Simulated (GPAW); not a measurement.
**TiSi2: what the settings do to the optical spectrum**

How far do the settings move the optical read-outs of TiSi2?

Program: GPAW 26.7.0. Level of theory: DFT, PBE, plane-wave PAW (GPAW data sets), scalar-relativistic, RPA, optical limit. Results are calculated unless marked as measured.

This is a report of a sequence of runs, with most program output left out.

### 1. Set-up

It takes space group Cmcm (No. 63, orthorhombic). The conventional cell has a = 3.530 Å, b = 13.519 Å, c = 3.565 Å, α = 90.00°, β = 90.00°, γ = 90.00°. Nearest to Ti lie 10 Si at 2.58 to 2.81 Å. Nearest to Si lie 4 Si at 2.51 Å and 4 Ti at 2.66 to 2.67 Å. Nearest to Si lie 2 Si at 2.38 Å and 6 Ti at 2.58 to 2.81 Å. Farther neighbours are not listed.

As a file:

```cif
data_structure
_symmetry_space_group_name_H-M 'Cmcm'
_symmetry_Int_Tables_number 63
_cell_length_a 3.5302
_cell_length_b 13.5186
_cell_length_c 3.5652
_cell_angle_alpha 90.000
_cell_angle_beta 90.000
_cell_angle_gamma 90.000
_cell_volume 170.14
loop_
_atom_site_label
_atom_site_type_symbol
_atom_site_symmetry_multiplicity
_atom_site_Wyckoff_symbol
_atom_site_fract_x
_atom_site_fract_y
_atom_site_fract_z
_atom_site_occupancy
Ti1 Ti 4 c 0.00000 0.89688 0.25000 1
Si1 Si 4 c 0.50000 0.74969 0.25000 1
Si2 Si 4 c 0.00000 0.55825 0.25000 1
```

### 2. Ground state

The self-consistent density comes first; it also tells whether there is a gap, which decides the occupations and the need for a Drude term.

This step: DFT, PBE, plane-wave PAW (GPAW data sets), scalar-relativistic, ground state (GPAW 26.7.0).

File gs.py:

```python
from ase import Atoms
from ase.dft.bandgap import bandgap
from gpaw import GPAW, PW, FermiDirac

atoms = Atoms(['Ti', 'Ti', 'Si', 'Si', 'Si', 'Si'],
              cell=[[1.765105025000, -6.759281535000, 0.000000000000],
                    [1.765105025000, 6.759281535000, 0.000000000000],
                    [0.000000000000, 0.000000000000, 3.565173970000]],
              scaled_positions=[[0.103118080000, 0.896881920000, 0.250000000000],
                                [0.896881920000, 0.103118080000, 0.750000000000],
                                [0.750314820000, 0.249685180000, 0.250000000000],
                                [0.249685180000, 0.750314820000, 0.750000000000],
                                [0.441748550000, 0.558251450000, 0.250000000000],
                                [0.558251450000, 0.441748550000, 0.750000000000]],
              pbc=[True, True, True])
atoms.calc = GPAW(mode=PW(400), xc='PBE', kpts={'size': (7, 7, 6), 'gamma': True},
                  occupations=FermiDirac(0.05), maxiter=150, txt='gs.txt')
print('energy (eV)', atoms.get_potential_energy())
print('Fermi level (eV)', atoms.calc.get_fermi_level())
print('valence electrons', atoms.calc.get_number_of_electrons())
print('gap (eV)', bandgap(atoms.calc, output=None)[0])
print('direct gap (eV)', bandgap(atoms.calc, direct=True, output=None)[0])
atoms.calc.write('gs.gpw')
```

Launch:

```console
> OMP_NUM_THREADS=1 python gs.py
```

It took 69 s on 1 thread of Intel Xeon 6975P-C (Granite Rapids), shared host; peak memory 0.26 GiB.

Numbers from this step:

- energy: -38.15 eV
- Fermi energy: 10.14 eV
- electrons: 40

There are states at the Fermi level within the smearing, so the occupations stay smeared and the carriers get a Drude term.

### 3. Bands for the response

The response needs many more empty bands than the density does.

This step: DFT, PBE, plane-wave PAW (GPAW data sets), scalar-relativistic, bands at fixed density (GPAW 26.7.0).

File nscf.py:

```python
from ase.dft.bandgap import bandgap
from gpaw import GPAW, FermiDirac

calc = GPAW('gs.gpw').fixed_density(kpts={'size': (12, 12, 10), 'gamma': True}, nbands=55, convergence={'bands': 49},
                                    occupations=FermiDirac(0.05), txt='nscf.txt')
print('gap (eV)', bandgap(calc, output=None)[0])
print('direct gap (eV)', bandgap(calc, direct=True, output=None)[0])
print('top band over the Fermi level (eV)', min(calc.get_eigenvalues(kpt=k)[48] for k in range(len(calc.get_ibz_k_points()))) - calc.get_fermi_level())
calc.write('full.gpw', mode='all')
```

Launch:

```console
> OMP_NUM_THREADS=1 python nscf.py
```

Wall time 10 min (1 thread); peak memory 0.92 GiB.

### 4. Dielectric function, RPA

Transitions between filled and empty bands, summed over the zone, give the optical response, so mesh, band count and broadening shape it.

The induced potential is part of this response.

This step: DFT, PBE, plane-wave PAW (GPAW data sets), scalar-relativistic, RPA, optical limit (GPAW 26.7.0).

File df.py:

```python
from gpaw.response.df import DielectricFunction

df = DielectricFunction('full.gpw', frequencies={'type': 'nonlinear', 'domega0': 0.03, 'omega2': 8},
                        ecut=80,
                        eta=0.1,
                        nbands=49,
                        rate=0.1,
                        txt='df.txt')
for direction in ['x', 'y', 'z']:
    df.get_dielectric_function(xc='RPA', direction=direction, filename=f'df_{direction}.csv')
```

Launch:

```console
> OMP_NUM_THREADS=1 python df.py
```

It took 3.1 min on 1 thread; peak memory 0.87 GiB.

Sum at mesh points, not converged in k. The Im ε by photon energy; read off at these points:

```
photon energy (eV)  E ∥ x  E ∥ y  E ∥ z
              0.50   48.7   27.8   44.1
              1.00   31.4   26.6   23.0
              1.14   31.3   30.9   24.9
              1.50   21.5   27.8   22.7
              1.88   24.9   27.9   19.3
              2.00   24.0   28.4   19.7
              2.50   20.8   24.7   16.7
              3.00   20.2   20.2   15.7
              3.50   20.4   17.0   21.6
              3.81   18.3   14.9   25.1
              4.00   18.7   14.0   21.6
              4.50   15.4   14.3   18.0
              5.00   14.8   18.0   18.8
              5.17   15.6   20.2   17.4
              5.50   13.4   15.9   15.3
              6.00   11.2   12.3   12.6
              6.50   8.46   10.7   9.61
              7.00   7.11   6.86   7.09
              7.50   5.30   4.65   5.17
              8.00   3.79   3.26   3.46
              8.50   3.67   2.67   2.68
              9.00   2.52   2.11   1.99
              9.50   1.93   1.89   1.68
             10.00   1.45   1.34   1.36
             10.50   1.18   1.12   1.09
             11.00   1.02  0.995  0.866
             11.50  0.852  0.864  0.787
             12.00  0.772  0.752  0.670
             12.50  0.719  0.633  0.528
             13.00  0.605  0.530  0.447
             13.50  0.488  0.419  0.427
             14.00  0.388  0.374  0.305
             14.50  0.357  0.345  0.251
```

The most distinct maxima of the Im ε (E ∥ x) lie at 1.04 and 1.88 eV, the highest at 1.04 eV. 

### 5. Carrier damping, 0.01 eV

The Drude term's damping is changed.

Edit df.py of step 4 so:

```diff
@@ -6,5 +6,5 @@
                         nbands=49,
-                        rate=0.1,
+                        rate=0.01,
                         txt='df.txt')
-for direction in ['x', 'y', 'z']:
+for direction in ['x']:
     df.get_dielectric_function(xc='RPA', direction=direction, filename=f'df_{direction}.csv')
```

Launch:

```console
> OMP_NUM_THREADS=1 python df.py
```

It took 3.1 min on 1 thread; peak memory 0.87 GiB.

The runs together. Table of Im ε by photon energy; read off at these points:

```csv
photon energy (eV),base run,"carrier damping, 0.01 eV"
0.50,48.7,33.1
1.00,31.4,29.4
1.11,31.5,30.0
1.50,21.5,20.9
1.88,24.9,24.6
2.00,24.0,23.7
2.50,20.8,20.7
3.00,20.2,20.1
3.50,20.4,20.3
4.00,18.7,18.7
4.50,15.4,15.4
5.00,14.8,14.7
5.50,13.4,13.4
6.00,11.2,11.2
6.50,8.46,8.46
7.00,7.11,7.11
7.50,5.30,5.30
8.00,3.79,3.79
8.50,3.67,3.67
9.00,2.52,2.51
9.50,1.93,1.93
10.00,1.45,1.45
10.50,1.18,1.18
11.00,1.02,1.02
11.50,0.852,0.851
12.00,0.772,0.770
12.50,0.719,0.718
13.00,0.605,0.604
13.50,0.488,0.487
14.00,0.388,0.387
14.50,0.357,0.356
```

### 6. Broadening, 0.5 eV

Only the lines' width or shape changes, not the transitions.

Edit df.py of step 5 so:

```diff
@@ -4,5 +4,5 @@
                         ecut=80,
-                        eta=0.1,
+                        eta=0.5,
                         nbands=49,
-                        rate=0.01,
+                        rate=0.1,
                         txt='df.txt')
```

Launch:

```console
> OMP_NUM_THREADS=1 python df.py
```

Wall time 3.1 min (1 thread); peak memory 0.87 GiB.

The runs together. Table of Im ε by photon energy; read off at these points:

```
photon energy (eV)  base run  broadening, 0.5 eV
              0.50      48.7                36.4
              1.00      31.4                22.7
              1.50      21.5                20.6
              1.88      24.9                20.1
              2.00      24.0                20.0
              2.50      20.8                18.8
              3.00      20.2                17.9
              3.50      20.4                17.2
              4.00      18.7                15.8
              4.50      15.4                14.4
              5.00      14.8                13.5
              5.50      13.4                12.2
              6.00      11.2                10.4
              6.50      8.46                8.61
              7.00      7.11                6.96
              7.50      5.30                5.59
              8.00      3.79                4.50
              8.50      3.67                3.69
              9.00      2.52                2.92
              9.50      1.93                2.31
             10.00      1.45                1.85
             10.50      1.18                1.52
             11.00      1.02                1.29
             11.50     0.852                1.09
             12.00     0.772               0.956
             12.50     0.719               0.843
             13.00     0.605               0.730
             13.50     0.488               0.622
             14.00     0.388               0.529
             14.50     0.357               0.466
```

### 7. Local-field cutoff, 130 eV

The size of the dielectric matrix is changed.

File df.py:

```python
from gpaw.response.df import DielectricFunction

df = DielectricFunction('full.gpw', frequencies={'type': 'nonlinear', 'domega0': 0.03, 'omega2': 8},
                        ecut=130,
                        eta=0.1,
                        nbands=49,
                        rate=0.1,
                        txt='df.txt')
for direction in ['z']:
    df.get_dielectric_function(xc='RPA', direction=direction, filename=f'df_{direction}.csv')
```

Launch:

```console
> OMP_NUM_THREADS=1 python df.py
```

Elapsed: 3.7 min, on 1 thread; peak memory 2.5 GiB.

The runs together. Table of Im ε by photon energy; read off at these points:

```csv
photon energy (eV),base run,"local-field cutoff, 130 eV"
0.50,44.1,44.0
1.00,23.0,22.9
1.14,24.9,24.9
1.50,22.7,22.7
2.00,19.7,19.7
2.50,16.7,16.6
3.00,15.7,15.6
3.50,21.6,21.5
3.81,25.1,25.0
4.00,21.6,21.4
4.50,18.0,17.8
5.00,18.8,18.7
5.50,15.3,15.3
6.00,12.6,12.6
6.50,9.61,9.64
7.00,7.09,7.13
7.50,5.17,5.20
8.00,3.46,3.48
8.50,2.68,2.69
9.00,1.99,1.99
9.50,1.68,1.68
10.00,1.36,1.37
10.50,1.09,1.09
11.00,0.866,0.869
11.50,0.787,0.790
12.00,0.670,0.674
12.50,0.528,0.531
13.00,0.447,0.449
13.50,0.427,0.428
14.00,0.305,0.307
14.50,0.251,0.252
```

The Im ε (base run) has a distinct peak at 3.81 eV. 

### 8. Coarser mesh, 8×8×8

The spectrum is a sum over the zone, so the mesh is the first thing to converge.

This step: DFT, PBE, plane-wave PAW (GPAW data sets), scalar-relativistic, bands at fixed density (GPAW 26.7.0).

Edit nscf.py of step 3 so:

```diff
@@ -3,3 +3,3 @@
 
-calc = GPAW('gs.gpw').fixed_density(kpts={'size': (12, 12, 10), 'gamma': True}, nbands=55, convergence={'bands': 49},
+calc = GPAW('gs.gpw').fixed_density(kpts={'size': (8, 8, 8), 'gamma': True}, nbands=55, convergence={'bands': 49},
                                     occupations=FermiDirac(0.05), txt='nscf.txt')
```

Launch:

```console
> OMP_NUM_THREADS=1 python nscf.py
```

Run time: 3.9 min. Hardware: 1 thread; peak memory 0.46 GiB.

### 9. Dielectric function on the coarser mesh, 8×8×8

This step: DFT, PBE, plane-wave PAW (GPAW data sets), scalar-relativistic, RPA, optical limit (GPAW 26.7.0).

File df.py:

```python
from gpaw.response.df import DielectricFunction

df = DielectricFunction('full.gpw', frequencies={'type': 'nonlinear', 'domega0': 0.03, 'omega2': 8},
                        ecut=80,
                        eta=0.1,
                        nbands=49,
                        rate=0.1,
                        txt='df.txt')
for direction in ['x']:
    df.get_dielectric_function(xc='RPA', direction=direction, filename=f'df_{direction}.csv')
```

Launch:

```console
> OMP_NUM_THREADS=1 python df.py
```

It took 74 s on 1 thread; peak memory 0.82 GiB.

The sum runs over mesh points 0.23 Å⁻¹ apart with no interpolation, so peaks are partly noise of the mesh, and the Drude plasma energy, a sum over the Fermi surface, isn't converged.

The runs together. Table of Im ε by photon energy; read off at these points:

| photon energy (eV) | base run | dielectric function on the coarser mesh, 8×8×8 |
| --- | --- | --- |
| 0.50 | 48.7 | 39.0 |
| 1.00 | 31.4 | 34.4 |
| 1.50 | 21.5 | 24.5 |
| 1.88 | 24.9 | 21.8 |
| 2.00 | 24.0 | 20.8 |
| 2.50 | 20.8 | 20.5 |
| 3.00 | 20.2 | 19.7 |
| 3.50 | 20.4 | 19.6 |
| 4.00 | 18.7 | 18.3 |
| 4.50 | 15.4 | 14.5 |
| 5.00 | 14.8 | 15.3 |
| 5.50 | 13.4 | 12.8 |
| 6.00 | 11.2 | 12.6 |
| 6.50 | 8.46 | 7.87 |
| 7.00 | 7.11 | 6.92 |
| 7.50 | 5.30 | 5.55 |
| 8.00 | 3.79 | 4.02 |
| 8.50 | 3.67 | 3.53 |
| 9.00 | 2.52 | 2.53 |
| 9.50 | 1.93 | 1.84 |
| 10.00 | 1.45 | 1.54 |
| 10.50 | 1.18 | 1.16 |
| 11.00 | 1.02 | 0.984 |
| 11.50 | 0.852 | 0.893 |
| 12.00 | 0.772 | 0.772 |
| 12.50 | 0.719 | 0.709 |
| 13.00 | 0.605 | 0.617 |
| 13.50 | 0.488 | 0.509 |
| 14.00 | 0.388 | 0.394 |
| 14.50 | 0.357 | 0.350 |

### 10. Outcome

What this shows: The carriers' damping of 0.1 eV is typed, not computed; it shapes the response at the lowest energies. The curves end at 15 eV, about where the summed bands run out. In this version of GPAW the matrix elements of the optical limit are incomplete, which can lower ε − 1 by up to a tenth where first-row anions or d states rule, and shift it by more in d metals. GPAW's carrier term has the form −ωp²/(ω + i·rate)², which damps like twice the rate and fails at low energy, so the curves leave the lowest energies out. In the base run the sum runs over mesh points 0.18 Å⁻¹ apart with no interpolation, so peaks are partly noise of the mesh, and the Drude plasma energy, a sum over the Fermi surface, isn't converged.

[Machine, clock and banner lines and Python warnings are left out of the logs.]

[Logs are printed without paths, hosts, clocks, repeated set-up lines and the standing remarks that a program may print on its own settings, such as how far it seeks lower states.]

[Hosts, paths, dates, database ids (printed as entryN), source tags and the programs' standing remarks are cut or masked in the printed files.]
